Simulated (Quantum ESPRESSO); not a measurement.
# Al: heat capacity C_V against temperature, fitted and tested on a withheld row

This is not the structure that Al takes at ambient pressure and room temperature (fcc); it is a model or a phase of other conditions.

System: Al, 4 Al in the cell, space group P6_3/mmc. Cell as run: a = 2.805, b = 2.805, c = 9.287 Å, angles 90.0, 90.0, 120.0°, 4 atoms. From the study “Al (P6_3/mmc): phonons by linear response”.

Method: DFT LDA, scalar-relativistic, plane waves, PseudoDojo norm-conserving pseudopotentials (Quantum ESPRESSO 7.5). Settings shared by all rows: cutoff 44 Ry, 15×15×4 k-mesh, Marzari-Vanderbilt occupations, smearing width 0.02 Ry, 3×3×1 q-mesh, acoustic sum rule “crystal”, DOS mesh 19×19×5. These are harmonic frequencies at zero temperature: anharmonic shifts and linewidths and thermal expansion are left out. The q mesh stands for a supercell only 8.4 Å across, so branches between the solved wavevectors are rough. The structure comes from a database and need not be the phase that is stable at ambient conditions.

Harmonic thermodynamic functions per atom, summed over the density of states scaled to three modes an atom; melting is ignored.

Results; the value marked ? is withheld:

| temperature (K) | heat capacity C_V (J/mol-atom/K) |
| --- | --- |
| 0 | 0.00 |
| 50 | 3.71 |
| 100 | 12.61 |
| 200 | 20.49 |
| 300 | 22.79 |
| 400 | 23.69 |
| 500 | 24.13 |
| 600 | 24.38 |
| 700 | ? |
| 800 | 24.62 |
| 900 | 24.69 |
| 1000 | 24.74 |

**Question.** What heat capacity C_V should the row at temperature = 700 K hold? Fit a suitable law to the other rows.

**Law.** At high temperature the harmonic heat capacity approaches 3R as C_V = 3R (1 − Θ²/20T² + b/T⁴), a parabola in 1/T², with Θ the second-moment Debye temperature. Only rows above 0.85 × 3R are used. In symbols, C_V = c0 + c1 w + c2 w², w = 10⁴/T², with heat capacity C_V in J/mol-atom/K.

**Fit.** Least squares on 7 rows gives c0 = 24.9474, c1 = -20.9736 and c2 = 13.9938.

| temperature (K) | w | computed | fit | computed − fit |
| --- | --- | --- | --- | --- |
| 300 | 0.11111 | 22.79 | 22.790 | 0.000 |
| 400 | 0.0625 | 23.69 | 23.691 | -0.001 |
| 500 | 0.04 | 24.13 | 24.131 | -0.001 |
| 600 | 0.027778 | 24.38 | 24.376 | 0.004 |
| 800 | 0.015625 | 24.62 | 24.623 | -0.003 |
| 900 | 0.012346 | 24.69 | 24.691 | -0.001 |
| 1000 | 0.01 | 24.74 | 24.739 | 0.001 |

The intercept, 24.95, stands against 3R = 24.94 J/(mol K). From the linear term, Θ = √(−20 × 10⁴ c1 / c0) = 410 K.

**Prediction.** At temperature = 700 K, w = 0.020408, so the law predicts 24.525 J/mol-atom/K. The computed value is 24.52 J/mol-atom/K, within one unit of its last digit of the prediction. The row lies between fitted rows, so this is an interpolation. The miss is of the size of the rounding of the printed values.

Wall times in the study that this comes from, which may hold more runs than are used here (LDA, Al, 4 atoms, k-mesh 15×15×4, cutoff 44 Ry), on shared hosts:

| program | run | q-mesh | hardware | wall time |
| --- | --- | --- | --- | --- |
| Quantum ESPRESSO's pw.x | SCF | – | 4 MPI ranks of Arm Neoverse V1 | 11 s |
| Quantum ESPRESSO's ph.x | phonons by linear response | 3×3×1 | 4 MPI ranks of Arm Neoverse V1 | 26 min |
| Quantum ESPRESSO's matdyn.x | phonon density of states | 3×3×1 | 1 thread of Arm Neoverse V1 | 6.3 s |

Each time is that of one step. Some steps read the files of earlier runs, which need not all be listed here.

[Hosts, paths, dates, database ids (printed as entryN), source tags and the programs' standing remarks are cut or masked in the printed files.]
